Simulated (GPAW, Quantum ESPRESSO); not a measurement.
# Near-edge structure at the O K edge of IrO2 (P4_2/mnm), part 4 of 5

Aim: the O K edge of IrO2 (P4_2/mnm) by two routes, a Lanczos recursion (XSpectra) and a sum over empty bands (GPAW), to see which features are robust.

Quantum ESPRESSO 7.5 and GPAW 26.7.0; core-hole supercells, plane-wave PAW LDA.

So far. Step 8 (Spectrum with XCH, O atom 3 (Quantum ESPRESSO)): The total-energy difference is 534.42 eV. One term is added: -8.83 eV, since the hole is spin-paired here and a spin-polarised one costs that much less in the free atom (computed apart). The photon energy is then 525.59 eV. The functional leaves an error in such absolute values: in the free atom LDA prices this hole 4.1 eV below PBE (computed apart), and PBE is itself good to a few eV.

### Step 11. Spectrum without a core hole, O atom 3 (GPAW)

Level of this step: X-ray absorption from dipole matrix elements to empty bands, plane-wave PAW LDA (GPAW).

This cheap baseline ignores the attraction of the hole: it shows the absorber's empty states as they are in the ground state. The data set with a hole of occupation 0 only carries the core orbital.

xas.py reads:

```python
import numpy as np
from ase import Atoms
from ase.parallel import parprint, paropen
from gpaw import GPAW, PW, FermiDirac, Mixer, MixerDif, setup_paths
from gpaw.test import gen
setup_paths.insert(0, '.')
gen('O', name='nch1s', xcname='LDA', corehole=(1, 0, 0), write_xml=True)
from gpaw.mpi import world
world.barrier()

atoms = Atoms('Ir2O4',
    cell=[[4.5051, 0, 0],
     [0, 4.5051, 0],
     [0, 0, 3.1586]],
    scaled_positions=[[0.5, 0.5, 0.5],
     [0, 0, 0],
     [0.8077, 0.1923, 0.5],
     [0.6923, 0.6923, 0],
     [0.1923, 0.8077, 0.5],
     [0.3077, 0.3077, 0]],
    pbc=True)
atoms.calc = calc = GPAW(legacy_gpaw=True, mode=PW(500, force_complex_dtype=True), xc='LDA', setups={2: 'nch1s'},
    kpts={'size': (8, 8, 11), 'gamma': True}, occupations=FermiDirac(0.1),
    charge=0, mixer=Mixer(0.1, 5, 50), maxiter=150,
    convergence={'density': 0.0001, 'eigenstates': 1e-6}, txt='scf.txt')
energy = atoms.get_potential_energy() + calc.get_reference_energy()
ef = calc.get_fermi_level()
out = dict(energy=energy, fermi=ef, forces=atoms.get_forces().tolist())
parprint(f'all-electron energy {energy:.4f} eV, Fermi level {ef:.4f} eV')
ev = np.array([[calc.get_eigenvalues(k, s) for k in range(len(calc.get_ibz_k_points()))] for s in range(calc.get_number_of_spins())])
out['homo'], out['lumo'], out['counts'] = ev[ev < ef].max(), ev[ev > ef].min(), sorted(set((ev < ef).sum((0, 2)).tolist()))
out['filled'] = (ev[:, 0] < ef).sum(1).tolist()

from ase.units import Ha
from gpaw.xas import dipole_matrix_elements
nb = int(calc.get_number_of_electrons() / 2) + 51
top, nb = nb, nb + 8 + nb // 12
nscf = calc.fixed_density(kpts={'size': (6, 6, 9), 'gamma': True}, nbands=nb,
    convergence={'bands': top, 'eigenstates': 5e-3}, maxiter=60, txt='nscf.txt')
cell = atoms.cell.array
ops = [cell.T @ U.T @ np.linalg.inv(cell.T) for U in nscf.wfs.kd.symmetry.op_scc]
E = np.arange(-25, 34, 0.1)
fwhm = np.interp(E, [4, 25], [0.9, 3.5])
Y, X, zero, highest = 0, 0, 1e9, 1e9
for spin in range(nscf.get_number_of_spins()):
    wfs = nscf.wfs
    mine = wfs.bd.get_slice()  # this rank's bands
    A = dipole_matrix_elements(wfs.setups[2])
    eps = np.zeros((wfs.kd.nibzkpts, nb))
    d = np.zeros((3, A.shape[1], wfs.kd.nibzkpts, nb), complex)
    for kpt in wfs.kpt_u:
        if kpt.s == spin and 2 in kpt.P_ani:
            eps[kpt.k, mine] = kpt.eps_n * Ha
            d[:, :, kpt.k, mine] = (kpt.weight * wfs.nspins / 2) ** 0.5 * np.inner(A, kpt.P_ani[2])
    world.sum(eps)
    world.sum(d)
    T = np.einsum('amkn,bmkn->abkn', d, d.conj()).real
    T = sum(np.einsum('ai,ijkn,bj->abkn', R, T, R) for R in ops) / len(ops)
    empty = eps > ef
    zero, highest = min(zero, eps[empty].min()), min(highest, eps[:, top - 1].min())
    lines = [(eps, T, empty)] if spin == 0 else lines + [(eps, T, empty)]
for eps, T, empty in lines:
    f = np.einsum('aakn->akn', T).reshape(3, -1)
    x = eps.ravel() - zero
    w = np.interp(x, E, fwhm) / 2.35482
    g = np.exp(-0.5 * ((E[:, None] - x) / w) ** 2) / (w * (2 * np.pi) ** 0.5)
    Y = Y + (f * empty.ravel()) @ g.T
    X = X + (f * ~empty.ravel()) @ g.T
out.update(E=E.round(2).tolist(), xas=Y.tolist(), xes=X.tolist(), zero=zero, valid=highest - zero, nk=len(eps), nb=nb)
for i in range(0, len(E), 10):
    parprint(f'{E[i]:7.2f}', *(f'{v:10.3e}' for v in Y[:, i]))
import json
with paropen('out.json', 'w') as f:
    json.dump(out, f)
```

Started as:

```bash
> OMP_NUM_THREADS=1 mpirun -n 4 gpaw python xas.py
```

Numbers of over 12 decimals in the logs are rounded to 6 here.

What it wrote:

```text
Input parameters:
  convergence: {density: 0.0001,
                eigenstates: 1e-06}
  kpts: {gamma: True,
         size: (8, 8, 11)}
  maxiter: 150
  mixer: {backend: pulay,
          beta: 0.1,
          method: separate,
          nmaxold: 5,
          weight: 50}
  mode: {ecut: 500.0,
         force_complex_dtype: True,
         name: pw}
  occupations: {fixmagmom: False,
                name: fermi-dirac,
[...]
*p    :     0.662075
*d    :     0.000000
--------------------------------

Diagonalizing with gridspacing h=0.050

state   all-electron     PAW
-------------------------------
2s:      -0.872866    -0.873954
2p:      -0.337925    -0.341740
*d:                    0.050276
*f:                    0.077289
-------------------------------
all-electron energy -976585.6376 eV, Fermi level 8.5377 eV
[...]
32.00  4.700e-05  4.700e-05  8.958e-05
  33.00  5.438e-05  5.438e-05  9.347e-05
[key lines of the parts left out:]
Converged after 11 iterations.
Dipole moment: (-0.000036, 0.000036, 0.000000) |e|*Ang
Free energy:    -49.576635
Fermi level: 8.53773
```

The O K spectrum, O atom 3, no core hole (energy from the lowest empty level; intensity scaled to a mean of 1 over the first 20 eV; polarised curves are means over the symmetry-equivalent atoms):

```
E (eV)  isotropic  ε ⊥ c  ε ∥ c
  -2.0       0.00   0.00   0.00
  -1.4       0.00   0.00   0.00
  -0.8       0.05   0.08   0.00
  -0.2       0.78   1.15   0.04
   0.4       1.45   2.12   0.10
   1.0       0.62   0.76   0.34
   1.6       0.68   0.50   1.05
   2.2       1.17   0.81   1.89
   2.8       1.66   1.00   2.98
   3.4       2.51   1.57   4.39
   4.0       2.37   1.98   3.15
   4.6       1.21   1.36   0.90
   5.2       0.38   0.48   0.17
   5.8       0.24   0.27   0.17
   6.4       0.29   0.30   0.27
   7.0       0.47   0.48   0.46
   7.6       0.74   0.75   0.74
   8.2       1.06   1.02   1.12
   8.8       1.30   1.18   1.53
   9.4       1.43   1.20   1.89
  10.0       1.54   1.18   2.25
  10.6       1.55   1.13   2.38
  11.2       1.41   1.08   2.06
  11.8       1.24   1.11   1.50
  12.4       1.21   1.29   1.03
  13.0       1.24   1.48   0.75
  13.6       1.21   1.52   0.59
  14.2       1.11   1.41   0.49
  14.8       0.95   1.20   0.44
  15.4       0.78   0.95   0.42
  16.0       0.64   0.73   0.45
  16.6       0.54   0.57   0.50
  17.2       0.48   0.44   0.56
  17.8       0.43   0.35   0.59
  18.4       0.40   0.31   0.58
  19.0       0.39   0.32   0.52
  19.6       0.40   0.38   0.44
  20.2       0.44   0.47   0.38
  20.8       0.49   0.57   0.34
  21.4       0.53   0.64   0.32
  22.0       0.56   0.68   0.32
  22.6       0.56   0.67   0.34
  23.2       0.55   0.63   0.38
  23.8       0.53   0.59   0.42
  24.4       0.53   0.56   0.46
  25.0       0.54   0.56   0.50
  25.6       0.56   0.58   0.53
  26.2       0.58   0.59   0.55
  26.8       0.58   0.58   0.57
  27.4       0.57   0.56   0.59
  28.0       0.55   0.52   0.61
  28.6       0.54   0.49   0.64
  29.2       0.54   0.47   0.68
  29.8       0.55   0.46   0.73
  30.4       0.57   0.46   0.79
  31.0       0.60   0.47   0.86
  31.6       0.64   0.49   0.93
```

Main maxima below 24 eV (height): 0.3 eV (1.49), 3.6 eV (2.63) and 10.4 eV (1.56). 

The same matrix elements for filled bands give the O K emission of O atom 3 (ground-state approximation; energy from the lowest empty level, largest value 1):

```
E (eV)  emission
-24.00      0.00
-23.25      0.00
-22.50      0.00
-21.75      0.00
-21.00      0.00
-20.25      0.00
-19.50      0.00
-18.75      0.00
-18.00      0.00
-17.25      0.00
-16.50      0.00
-15.75      0.00
-15.00      0.00
-14.25      0.00
-13.50      0.00
-12.75      0.00
-12.00      0.00
-11.25      0.00
-10.50      0.01
 -9.75      0.14
 -9.00      0.40
 -8.25      0.87
 -7.50      0.58
 -6.75      0.55
 -6.00      0.84
 -5.25      1.00
 -4.50      0.85
 -3.75      0.72
 -3.00      0.38
 -2.25      0.29
 -1.50      0.41
 -0.75      0.33
  0.00      0.19
  0.75      0.01
  1.50      0.00
  2.25      0.00
  3.00      0.00
```

Emission maxima: -8.2 eV (0.89), -5.4 eV (1.00) and -1.6 eV (0.42).

### Step 12. Reference energy of the supercell (GPAW)

Total energies of two programs can't be mixed, so the cell and mesh of GPAW's hole run get a reference energy of their own.

scf.py reads:

```python
import numpy as np
from ase import Atoms
from ase.parallel import parprint, paropen
from gpaw import GPAW, PW, FermiDirac, Mixer, MixerDif, setup_paths
from gpaw.test import gen
setup_paths.insert(0, '.')
gen('O', name='nch1s', xcname='LDA', corehole=(1, 0, 0), write_xml=True)
from gpaw.mpi import world
world.barrier()

atoms = Atoms('Ir4O8',
    cell=[[4.5051, 0, 3.1586],
     [0, 4.5051, 3.1586],
     [-4.5051, 0, 3.1586]],
    scaled_positions=[[0.25, 0.5, 0.75],
     [0.75, 0.5, 0.25],
     [0, 0, 0],
     [0.5, 0, 0.5],
     [0.5577, 0.1923, 0.75],
     [0.0577, 0.1923, 0.25],
     [0, 0.6923, 0.3077],
     [0.5, 0.6923, 0.8077],
     [0.9423, 0.8077, 0.75],
     [0.4423, 0.8077, 0.25],
     [0, 0.3077, 0.6923],
     [0.5, 0.3077, 0.1923]],
    pbc=True)
atoms.calc = calc = GPAW(legacy_gpaw=True, mode=PW(500, force_complex_dtype=True), xc='LDA', setups={4: 'nch1s'},
    kpts={'size': (5, 5, 5), 'gamma': True}, occupations=FermiDirac(0.1),
    charge=0, mixer=Mixer(0.1, 5, 50), maxiter=150,
    convergence={'density': 0.0001, 'eigenstates': 1e-6}, txt='scf.txt')
energy = atoms.get_potential_energy() + calc.get_reference_energy()
ef = calc.get_fermi_level()
out = dict(energy=energy, fermi=ef, forces=atoms.get_forces().tolist())
parprint(f'all-electron energy {energy:.4f} eV, Fermi level {ef:.4f} eV')
ev = np.array([[calc.get_eigenvalues(k, s) for k in range(len(calc.get_ibz_k_points()))] for s in range(calc.get_number_of_spins())])
out['homo'], out['lumo'], out['counts'] = ev[ev < ef].max(), ev[ev > ef].min(), sorted(set((ev < ef).sum((0, 2)).tolist()))
out['filled'] = (ev[:, 0] < ef).sum(1).tolist()
import json
with paropen('out.json', 'w') as f:
    json.dump(out, f)
```

Started as:

```bash
> OMP_NUM_THREADS=1 mpirun -n 4 gpaw python scf.py
```

What it wrote:

```text
Input parameters:
  convergence: {density: 0.0001,
                eigenstates: 1e-06}
  kpts: {gamma: True,
         size: (5, 5, 5)}
  maxiter: 150
  mixer: {backend: pulay,
          beta: 0.1,
          method: separate,
          nmaxold: 5,
          weight: 50}
  mode: {ecut: 500.0,
         force_complex_dtype: True,
         name: pw}
  occupations: {fixmagmom: False,
                name: fermi-dirac,
[...]
2s(2) :    -0.872866     1.079797
*s    :     0.127134
2p(4) :    -0.337925     0.876472
*p    :     0.662075
*d    :     0.000000
--------------------------------

Diagonalizing with gridspacing h=0.050

state   all-electron     PAW
-------------------------------
2s:      -0.872866    -0.873954
2p:      -0.337925    -0.341740
*d:                    0.050276
*f:                    0.077289
-------------------------------
all-electron energy -1953171.2667 eV, Fermi level 8.5399 eV
[key lines of the parts left out:]
Converged after 14 iterations.
Dipole moment: (-0.000000, -0.000000, -0.000000) |e|*Ang
Free energy:    -99.149049
Fermi level: 8.53993
```

Reference energy: -1953171.267 eV with the cores included.

[end of part 4 of 5]

[Banner, clock and machine lines of the logs are left out without a mark of their own.]

[Logs are printed without paths, hosts, clocks, repeated set-up lines and the standing remarks that a program may print on its own settings, such as how far it seeks lower states.]

[Hosts, paths, dates, database ids (printed as entryN), source tags and the programs' standing remarks are cut or masked in the printed files.]

[Lists of maxima count a maximum above −3 eV only where it reaches 4 % of the highest in the window and stands out from its surroundings by 2 % of it (1.5 % where it reaches 55 %); shoulders and weaker maxima are passed over, and of the rest the first, up to two pre-edge ones and the few strongest are named.]
